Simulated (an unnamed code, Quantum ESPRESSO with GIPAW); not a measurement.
# Working through the 19F shielding tensor of KBF4 (Avogadrite)

A GIPAW calculation (PBEsol, plane-wave PAW, Quantum ESPRESSO with GIPAW in a patched development version; no macroscopic shape term) gives this shielding tensor, in ppm and Cartesian axes, for one F site of KBF4 (Avogadrite) (atom 13; bound to BK3; site symmetry m):

```
    335.88        0.00       30.98
      0.00      282.60        0.00
     30.71        0.00      296.08
```

The cell is the Pnma form of a database entry, atoms relaxed, static and at 0 K.

**Task.** Find the isotropic shielding, the principal values, span and skew, and the reduced anisotropy and asymmetry.

1. The isotropic value is a third of the trace: (335.88 + 282.60 + 296.08) / 3 = 304.9 ppm.

2. Line positions depend to first order on the symmetric part alone, (σ + σᵀ)/2. The antisymmetric part, at most 0.1 ppm here, drops out. Less the isotropic value, the symmetric part is

```
     31.03        0.00       30.84
      0.00      -22.25        0.00
     30.84        0.00       -8.77
```

3. For this traceless matrix D, let p = tr(D²)/6 = 572.9 and q = det(D)/2 = 13615. With φ = arccos(q / p^(3/2)) / 3 = 2.30°, the eigenvalues are 2√p cos(φ + 120°·m): 47.8, -22.3 and -25.6. So σ11 = 279.3, σ22 = 282.6 and σ33 = 352.7 ppm.

4. Span Ω = σ33 − σ11 = 73.4 ppm. Skew κ = 3(σ_iso − σ22)/Ω = 0.91.

5. In the Haeberlen order, zz is the value farthest from σ_iso (352.7), yy the nearest (282.6). The reduced anisotropy is σ_zz − σ_iso = 47.8 ppm and η = (σ_yy − σ_xx)/(σ_zz − σ_iso) = 0.07.

6. From the shielding alone, a static powder pattern of a rigid site is 73.4 ppm wide, with its peak 70.1 ppm from the most shielded edge; dipolar couplings among these abundant spins would blur it.

Wall times in the study that this comes from, which may hold more runs than are used here (PBEsol, KBF4, 24 atoms, k-mesh 2×3×2, cutoff 55 Ry), all on 4 MPI ranks of Arm Neoverse V1, shared host:

| program | run | wall time |
| --- | --- | --- |
| Quantum ESPRESSO's pw.x | SCF | 1.9 min |
| Quantum ESPRESSO's gipaw.x | NMR shieldings | 24 min |

Each time is that of one step. Some steps read the files of earlier runs, which need not all be listed here.

[Banner, clock, file and message-heading lines were taken out of the pw.x and gipaw.x logs.]

[Logs are printed without paths, hosts, clocks, repeated set-up lines and the standing remarks that a program may print on its own settings, such as how far it seeks lower states.]

[Hosts, paths, dates, database ids (printed as entryN), source tags and the programs' standing remarks are cut or masked in the printed files.]

[This study's Quantum ESPRESSO runs used a patched development version (8.0dev).]
